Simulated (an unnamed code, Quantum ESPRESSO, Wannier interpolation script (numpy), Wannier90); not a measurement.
# Berry curvature and Hall response of MnPt3, part 3 of 3

Wanted: a Wannier model of MnPt3 with spin–orbit coupling, checked against the run, and its Hall response.

Quantum ESPRESSO and Wannier90; PBE, plane waves, spinors with spin–orbit coupling; Wannier interpolation.

So far. Step 2 (Self-consistent run): The run ends ferromagnetic, in the typed pattern.

### 9. Sums over the zone

Level of this step: Wannier interpolation of PBE plane-wave DFT on spinors with spin-orbit coupling, PseudoDojo norm-conserving fully relativistic potentials; rigid bands, intrinsic parts; majority spin along the axis (Wannier interpolation script (numpy)).

The Berry curvature peaks sharply where spin–orbit coupling splits states near the Fermi energy, so the sum is repeated on finer meshes, and a temperature smooths the occupation step.

A script takes Wannier90's subspace and gauge as they are, with no iterations of its own, and reads the exact spin matrices. Pairs of states closer than 0.02 eV are damped in the spin and orbital sums (the key broadening serves the optics alone). Meshes are rounded to multiples of the Wannier mesh, and the results are averaged over the point group, which imposes its zeros and equalities. The key l_leaves_out drops the listed p shells from the orbital operator. Vectors are given as (σ_yz, σ_zx, σ_xy). The axis is that of the majority spin, which the programs print as a positive magnetization (up less down electrons); the magnetic moment of electrons points against their spin, so papers that count along it give the other sign.

Input file berry.in:

```
seed = w
model = wannier90
reduce_mesh = true
fermi_energy = 21.71363
temperature = 300
threads = 8
electrons = 37
moments = 2.178 2.178 2.178  0.064 0.066 0.066  0.066 0.064 0.066  0.066 0.066 0.064
meshes = 20 20 20  44 44 44  64 64 64
outer_window = 11.66 64.56
frozen_window = 11.66 24.71
l_leaves_out = 2 5 8 11  # p shells of the metals
broadening = 0.1
plane = -0.5 -0.0 -0.5  1 0 0  0 0 1
plane_points = 61
node_window = 0.2
node_mesh = 10
```

On the command line:

```
> python berry.py berry.in
```

The log of the run:

```text
Wannier interpolation of Berry-phase quantities

 bands 146, functions 72, k-points 64 (4 4 4), neighbours 6
 states in the outer window: 134 to 145; frozen: 44 to 48
 subspace: Omega_I = 53.5888 A^2 [...]; least singular value of the projections 1.42e-01; [...]; share on the trial orbitals 0.9919
 total spread 66.4903 A^2
   n      centre (A)                     spread (A^2)
   1   -0.6002   -0.0482    0.0521     0.9276
   2   -0.6363    0.0202    0.0137     0.9580
   3   -0.0296   -0.0227   -0.6277     0.9513
   4   -0.0035    0.0022   -0.6437     0.9631
   5    0.6136   -0.0219    0.0144     0.9330
   6    0.6373    0.0099    0.0086     0.9573
[...]
sums are averaged over 12 operations of the point group (6 with time reversal)
 Fermi level of the model for 37 electrons at 300 K: 21.6795 eV (-34 meV from the typed one)
 model ready after 33 s

 anomalous Hall conductivity at the Fermi level (S/cm)
   mesh            T = 0: yz          zx          xy    |  T: yz          zx          xy       seconds   points summed
   20   20   20       -485.3      -485.3      -485.3  |      -546.3      -546.3      -546.3      32.2      8000
   44   44   44       -545.7      -545.7      -545.7  |      -541.1      -541.1      -541.1      38.2      9344
   64   64   64       -532.4      -532.4      -532.4  |      -558.0      -558.0      -558.0     104.7     26688
 mesh 20 20 20: spin Hall z:xy x:yz y:zx     279.6     279.6     279.6; orbital    1619.6    1619.6    1619.6; Nernst  -0.947  -0.947  -0.947
 mesh 44 44 44: spin Hall z:xy x:yz y:zx     256.4     256.4     256.4; orbital    1631.1    1631.1    1631.1; Nernst  -0.712  -0.712  -0.712
 mesh 64 64 64: spin Hall z:xy x:yz y:zx     261.2     261.2     261.2; orbital    1624.7    1624.7    1624.7; Nernst  -1.076  -1.076  -1.076
 largest part removed by the averaging on the shifted mesh 20 20 20 (noise of model and mesh): ahc 117, shc 61, ohc 25

 at the Fermi level, T = 300 K: states below 37.000, density of states 3.333 /eV a cell
 anomalous Nernst conductivity yz zx xy (A/(m K)):    -1.076    -1.076    -1.076
 plasma energies xx yy zz (eV):    5.148    5.148    5.148
 spin moment of the model (muB):    2.418    2.418    2.418
 orbital moment about the atoms (muB):   0.0253   0.0253   0.0253
 spin Hall conductivity ((hbar/e) S/cm); rows current, columns field
   x         0.0      144.8     -144.8
          -267.3       83.6      261.2
           267.3     -261.2      -83.6
   y       -83.6      267.3     -261.2
          -144.8        0.0      144.8
           261.2     -267.3       83.6
   z        83.6      261.2     -267.3
          -261.2      -83.6      267.3
           144.8     -144.8        0.0
 orbital (atom-centred) Hall conductivity ((hbar/e) S/cm); rows current, columns field
   x         0.0      -16.7       16.7
          -101.7       47.9     1624.7
           101.7    -1624.7      -47.9
   y       -47.9      101.7    -1624.7
            16.7        0.0      -16.7
          1624.7     -101.7       47.9
   z        47.9     1624.7     -101.7
         -1624.7      -47.9      101.7
           -16.7       16.7        0.0
[...]
curvature map on 61 x 61 points: largest |Omega| x y z (A^2)      729.0      729.3      714.9

 touching points of neighbouring bands within 0.2 eV: 35 found (63 s; the search isn't exhaustive)
    k (fractional)              lower band  E-EF (eV)  Chern number
   0.0142   0.0137   0.0138       30       0.177 line or unresolved
   0.0698   0.1263  -0.4119       38       0.180 line or unresolved
   0.0839  -0.4345   0.1166       38       0.186 line or unresolved
  -0.4349   0.1212   0.0840       38       0.169 line or unresolved
   0.0237   0.0241  -0.1981       35      -0.019       +1
  -0.1406  -0.0989  -0.1323       34      -0.140 line or unresolved
  -0.4806  -0.4802  -0.4789       38       0.052       -1
  -0.4689  -0.4666   0.4350       37       0.080       +1
  -0.4702   0.4357  -0.4637       37       0.081       +1
   0.4349  -0.4695  -0.4663       37       0.080       +1
  -0.0883   0.0567  -0.0875       32      -0.188       +1
   0.0575  -0.0877  -0.0875       32      -0.190       +1
  -0.0881  -0.0880   0.0561       32      -0.189       +1
   0.4832  -0.3551   0.3565       37       0.039 line or unresolved
   0.1209   0.1298   0.1219       34      -0.135 line or unresolved
   0.4849   0.3606  -0.3598       37       0.043       -1
  -0.3604   0.3592   0.4844       37       0.043 line or unresolved
  -0.3593   0.4847   0.3599       37       0.042       -1
   0.3619   0.4853  -0.3615       37       0.044       -1
  -0.4845  -0.3602   0.3598       37       0.043       +1
   0.3569  -0.3577   0.4837       37       0.041 line or unresolved
  -0.3556   0.3563  -0.4833       37       0.040 line or unresolved
  -0.3586  -0.4841   0.3583       37       0.041 line or unresolved
   0.3588  -0.3578  -0.4838       37       0.042 line or unresolved
  -0.4836   0.3568  -0.3583       37       0.041 line or unresolved
   0.3632  -0.4857  -0.3637       37       0.045       +1
   0.4447  -0.1240  -0.0882       38       0.148 line or unresolved
  -0.1276  -0.0641   0.4056       38       0.184 line or unresolved
  -0.3811  -0.3826  -0.4971       37       0.102       +1
  -0.4975  -0.3834  -0.3831       37       0.102       +1
   0.0001   0.0002   0.2235       36      -0.087       +1
   0.0001   0.2233   0.0000       36      -0.086       +1
   0.2234   0.0002   0.0001       36      -0.087       +1
   0.4959   0.4384   0.4165       37       0.091 line or unresolved
   0.4052   0.4945   0.4819       37       0.080       +1

 done after 312 s
```

Run time: 5.2 min. Hardware: 8 threads of Arm Neoverse N1, shared host; peak memory 0.99 GiB; 27 min of CPU time.

Counting electrons on the dense mesh moves the Fermi energy by -34 meV from the typed one; the mesh and smearing of the self-consistent run and the miss of the model all enter. All sums of the script use the moved value.

The model follows the run's bands within 1.5 eV of the Fermi energy to 6.7 meV r.m.s. and 36 meV at worst, inside the 50 and 400 meV that were set as limits.

On the meshes from coarse to fine the Hall conductivity along the spin axis at 300 K reads -946, -937 and -967 S/cm. The last step changes it by about 3 %.

T = 300 K, mesh [64, 64, 64]. Anomalous Hall conductivity, yz = zx = xy against shift of the Fermi energy, zero at the neutral filling:

```csv
shift of the Fermi energy (eV),"anomalous Hall conductivity, yz = zx = xy (S/cm)"
-1.50,474
-1.40,501
-1.30,324
-1.20,-62.1
-1.10,-229
-1.00,-186
-0.90,-289
-0.80,-602
-0.65,-598
-0.55,-529
-0.45,-794
-0.35,-1243
-0.25,-1136
-0.15,-912
-0.05,-646
0.00,-558
0.05,-493
0.15,-375
0.25,-475
0.35,-427
0.45,-311
0.55,-206
0.65,-179
0.80,-220
0.90,-223
1.00,-183
1.10,-164
1.20,-166
1.30,-73.6
1.40,-93.8
1.50,15.9
```

Sign(Ω) log10(1 + |Ω|/Å²), Ω along x of the filled states over k along [1.0, 0.0, 0.0] and k along [0.0, 0.0, 1.0].

Ten even steps from '0' (-1.57) to '9' (1.73), each cell a mean:
```
444444344455555555554443444444
444444444455555555534344444444
444444445575544455421345554444
444444445665444444443555555544
444444445456444445775555555544
433444444356534468775566655444
443233454343300698776566542244
443003445332027998666777600233
433332335543368899667788533444
444444444638988667788974444444
444444446397877778698854444444
444444458896877788793644444444
444444479887766889836444444444
444335887766998863345533223334
332006777666899720233544300344
442245665577896003443454332344
444556665577864435643444444334
445555555577544444654544444444
445555555344444444556544444444
444455543024554445576544444444
444444443435555455554444444444
444444344455555555554443444444
```
Columns: k along [1.0, 0.0, 0.0] from -0.5 to 0.5; rows upwards: k along [0.0, 0.0, 1.0] from -0.5 to 0.5.

Touching points found near the Fermi energy:

```csv
k1,k2,k3,lower band of the model,E - EF (eV),Chern number (0: line or unresolved)
0.0142,0.0137,0.0138,30,0.177,0
0.0698,0.1263,-0.4119,38,0.18,0
0.0839,-0.4345,0.1166,38,0.186,0
-0.4349,0.1212,0.084,38,0.169,0
0.0237,0.0241,-0.1981,35,-0.019,1
-0.1406,-0.0989,-0.1323,34,-0.14,0
-0.4806,-0.4802,-0.4789,38,0.052,-1
-0.4689,-0.4666,0.435,37,0.08,1
-0.4702,0.4357,-0.4637,37,0.081,1
0.4349,-0.4695,-0.4663,37,0.08,1
-0.0883,0.0567,-0.0875,32,-0.188,1
0.0575,-0.0877,-0.0875,32,-0.19,1
-0.0881,-0.088,0.0561,32,-0.189,1
0.4832,-0.3551,0.3565,37,0.039,0
0.1209,0.1298,0.1219,34,-0.135,0
0.4849,0.3606,-0.3598,37,0.043,-1
-0.3604,0.3592,0.4844,37,0.043,0
-0.3593,0.4847,0.3599,37,0.042,-1
0.3619,0.4853,-0.3615,37,0.044,-1
-0.4845,-0.3602,0.3598,37,0.043,1
0.3569,-0.3577,0.4837,37,0.041,0
-0.3556,0.3563,-0.4833,37,0.04,0
-0.3586,-0.4841,0.3583,37,0.041,0
0.3588,-0.3578,-0.4838,37,0.042,0
-0.4836,0.3568,-0.3583,37,0.041,0
0.3632,-0.4857,-0.3637,37,0.045,1
0.4447,-0.124,-0.0882,38,0.148,0
-0.1276,-0.0641,0.4056,38,0.184,0
-0.3811,-0.3826,-0.4971,37,0.102,1
-0.4975,-0.3834,-0.3831,37,0.102,1
1.00e-4,2.00e-4,0.2235,36,-0.087,1
1.00e-4,0.2233,0,36,-0.086,1
0.2234,2.00e-4,1.00e-4,36,-0.087,1
0.4959,0.4384,0.4165,37,0.091,0
0.4052,0.4945,0.4819,37,0.08,1
```

Lorentzian half width 0.1 eV; sound only where both levels lie in the frozen window. The interband conductivity by photon energy:

```csv
photon energy (eV),Re xx = Re yy = Re zz (S/cm),Re yz = Re zx = Re xy (S/cm),Im yz = Im zx = Im xy (S/cm)
0.0000,4267,-644,0
0.2500,5887,-851,-50
0.5000,4967,-838,-321
0.7500,4943,-659,-704
1.0000,5194,-299,-754
1.2500,5466,-112,-650
1.5000,5977,-83,-619
1.7500,6903,144,-721
2.0000,7950,420,-592
2.2500,8752,566,-340
2.5000,8728,709,64
2.7500,8576,262,430
3.0000,7948,10,322
3.2500,6826,-165,195
3.5000,6073,-207,15
3.7500,5617,-115,-68
4.0000,4856,-90,-95
4.2500,4309,-57,-110
4.5000,3981,-36,-113
4.7500,3806,-9,-93
5.0000,3678,-6,-88
5.2500,3580,-24,-95
5.5000,3504,14,-105
5.7500,3413,20,-79
6.0000,3422,-4,-57
```

### 10. Spin Hall conductivity by postw90

postw90 gives one component by its own formula, as a check of size and sign.

Input file w.win:

```
(the same file with)
berry = true
berry_task = shc
shc_method = qiao
berry_kmesh = 16 16 16
shc_alpha = 1
shc_beta = 2
shc_gamma = 3
kubo_adpt_smr = false
kubo_smr_fixed_en_width = 0.1
fermi_energy_min = 20.7136
fermi_energy_max = 22.7136
fermi_energy_step = 0.1
```

On the command line:

```
> OMP_NUM_THREADS=1 mpirun -n 8 postw90.x w > shc.out
```

The log of the run:

```text
[excerpt: banners, tables of k-points and intermediate centres left out]
                                    SYSTEM
                                    ------
                              Lattice Vectors (Ang)
                    a_1     3.900000   0.000000   0.000000
                    a_2     0.000000   3.900000   0.000000
                    a_3     0.000000   0.000000   3.900000
                   Unit Cell Volume:      59.31900  (Ang^3)
                        Reciprocal-Space Vectors (Ang^-1)
                    b_1     1.611073   0.000000   0.000000
                    b_2     0.000000   1.611073   0.000000
                    b_3     0.000000   0.000000   1.611073
 *----------------------------------------------------------------------------*
 |   Site       Fractional Coordinate          Cartesian Coordinate (Ang)     |
 +----------------------------------------------------------------------------+
 | mn   1   0.00000   0.00000   0.00000   |    0.00000   0.00000   0.00000    |
 | pt   1   0.00000   0.50000   0.50000   |    0.00000   1.95000   1.95000    |
 | pt   2   0.50000   0.00000   0.50000   |    1.95000   0.00000   1.95000    |
 | pt   3   0.50000   0.50000   0.00000   |    1.95000   1.95000   0.00000    |
 *----------------------------------------------------------------------------*
 *-------------------------------- POSTW90 -----------------------------------*
 |  Number of Wannier Functions               :                72             |
 |  Number of electrons per state             :                 1             |
 |  Scissor shift applied to conduction bands :             0.000             |
 |  Number of valence bands                   :       not defined             |
 |  Fermi energy     :      21 steps from   20.714 to   22.714 eV             |
[... cut ...]
 +----------------------------------------------------------------------------+
 | Completeness relation is fully satisfied [Eq. (B1), PRB 56, 12847 (1997)]  |
 +----------------------------------------------------------------------------+
 |                  b_k Vectors (Ang^-1) and Weights (Ang^2)                  |
 |                  ----------------------------------------                  |
 |            No.         b_k(x)      b_k(y)      b_k(z)        w_b           |
 |            ---        --------------------------------     --------        |
 +----------------------------------------------------------------------------+
 |                           b_k Directions (Ang^-1)                          |
 |                           -----------------------                          |
 |            No.           x           y           z                         |
 |            ---        --------------------------------                     |
 +----------------------------------------------------------------------------+
 Reading restart information from file w.chk :
 written on   at 20:14:12 ... done
 Reading overlaps from w.mmn in get_AA_R
 Reading spin matrices from w.spn in get_SS_R : Created
 Reading spin matrices from w.spn in get_SHC_R : Created
 Reading overlaps from w.mmn in get_SHC_R
 Properties calculated in module  b e r r y
   * Spin Hall Conductivity
     Qiao's SHC (Phys.Rev.B 98.214402)
     Fermi energy scan
 Calculation started
   k-points       wall      diff
 Interpolation grid: 16 16 16
 Using fixed smearing
       fixed smearing width    0.100 eV
 Output data files related to Spin Hall conductivity:
   * w-shc-fermiscan.dat
 All done: postw90 exiting
```

The component asked for, z:xy, has its spin off the axis of the moments.

T = 0 K, mesh [16, 16, 16]. Table of spin Hall conductivity, z:xy by shift of the Fermi energy, zero at the Fermi energy typed for the model:

```
shift of the Fermi energy (eV)  spin Hall conductivity, z:xy ((hbar/e) S/cm)
                        -1.000                                         -24.8
                        -0.900                                          73.4
                        -0.800                                          84.9
                        -0.700                                           389
                        -0.600                                           718
                        -0.500                                           785
                        -0.400                                           831
                        -0.300                                           687
                        -0.200                                           458
                        -0.100                                           471
                         0.000                                           528
                         0.100                                           509
                         0.200                                           604
                         0.300                                           505
                         0.400                                           470
                         0.500                                           444
                         0.600                                           389
                         0.700                                           314
                         0.800                                           242
                         0.900                                           174
                         1.000                                           183
```

The scan is centred on the Fermi energy typed for the model. At zero temperature and on this coarse mesh it is a rough check: at zero shift it gives 528, and the dense sum at 300 K gave 261 for this component, at a Fermi energy moved by -34 meV. The two also damp close pairs of states differently (0.1 and 0.02 eV), which matters where spin–orbit splittings are that small.

### 11. By hand

The volume an atom is 14.83 Å³, and its cube root, d = 2.46 Å, serves as a length scale. One conductance quantum over that length gives (e²/h)/d = 3.874×10⁻⁵ S / 2.46×10⁻⁸ cm = 1575 S/cm. The computed -967 S/cm is -0.61 of that. For a sample with a resistivity of 50 μΩ cm (σ = 2×10⁴ S/cm, a value assumed for the example) the Hall angle would be -967/20000 = -4.8 %.

### 12. Results

| Quantity | Value |
| --- | --- |
| state | ferromagnetic |
| anomalous Hall conductivity at 300 K (yz, zx, xy) | -558, -558, -558 S/cm |
| anomalous Nernst conductivity at 300 K | -1.1, -1.1, -1.1 A/(m K), in doubt |
| Wannier functions | 72, miss along the path 6.7 meV r.m.s. near the Fermi energy |

**Reading.** At 300 K the intrinsic Hall conductivity along the spin axis is -967 S/cm. In doubt: the Nernst value (not converged in the mesh). A shift of the Fermi energy by ±0.1 eV moves the largest component between -776 and -417 S/cm, so doping, disorder or another functional can change it much. The curvature is concentrated in small spots (up to 729 Å² on the map), which is why the sums need dense meshes. The search found 19 touching points with a Chern number within 0.2 eV of the Fermi energy; their charges sum to +11, so the list is not whole. No headline spin Hall value is taken, since the listed components don't have their spin along these moments. Only the intrinsic part is computed; wherever there are carriers, scattering adds side-jump and skew parts of either sign. The typed magnetic state was kept; it was not shown to be the lowest, and a real sample may order otherwise.

[Logs and program files are shortened in this print: banners, set-up blocks, solver, clock and traceback lines can be left out without a mark of their own.]

[Logs are printed without paths, hosts, clocks, repeated set-up lines and the standing remarks that a program may print on its own settings, such as how far it seeks lower states.]

[Hosts, paths, dates, database ids (printed as entryN), source tags and the programs' standing remarks are cut or masked in the printed files.]

[Where a cell is said to come from a database of computed structures, the database is the Materials Project.]

[Lattice constants of own cells that a recipe calls measured were typed without a cited source.]

[This study's Quantum ESPRESSO runs used version 7.5.]
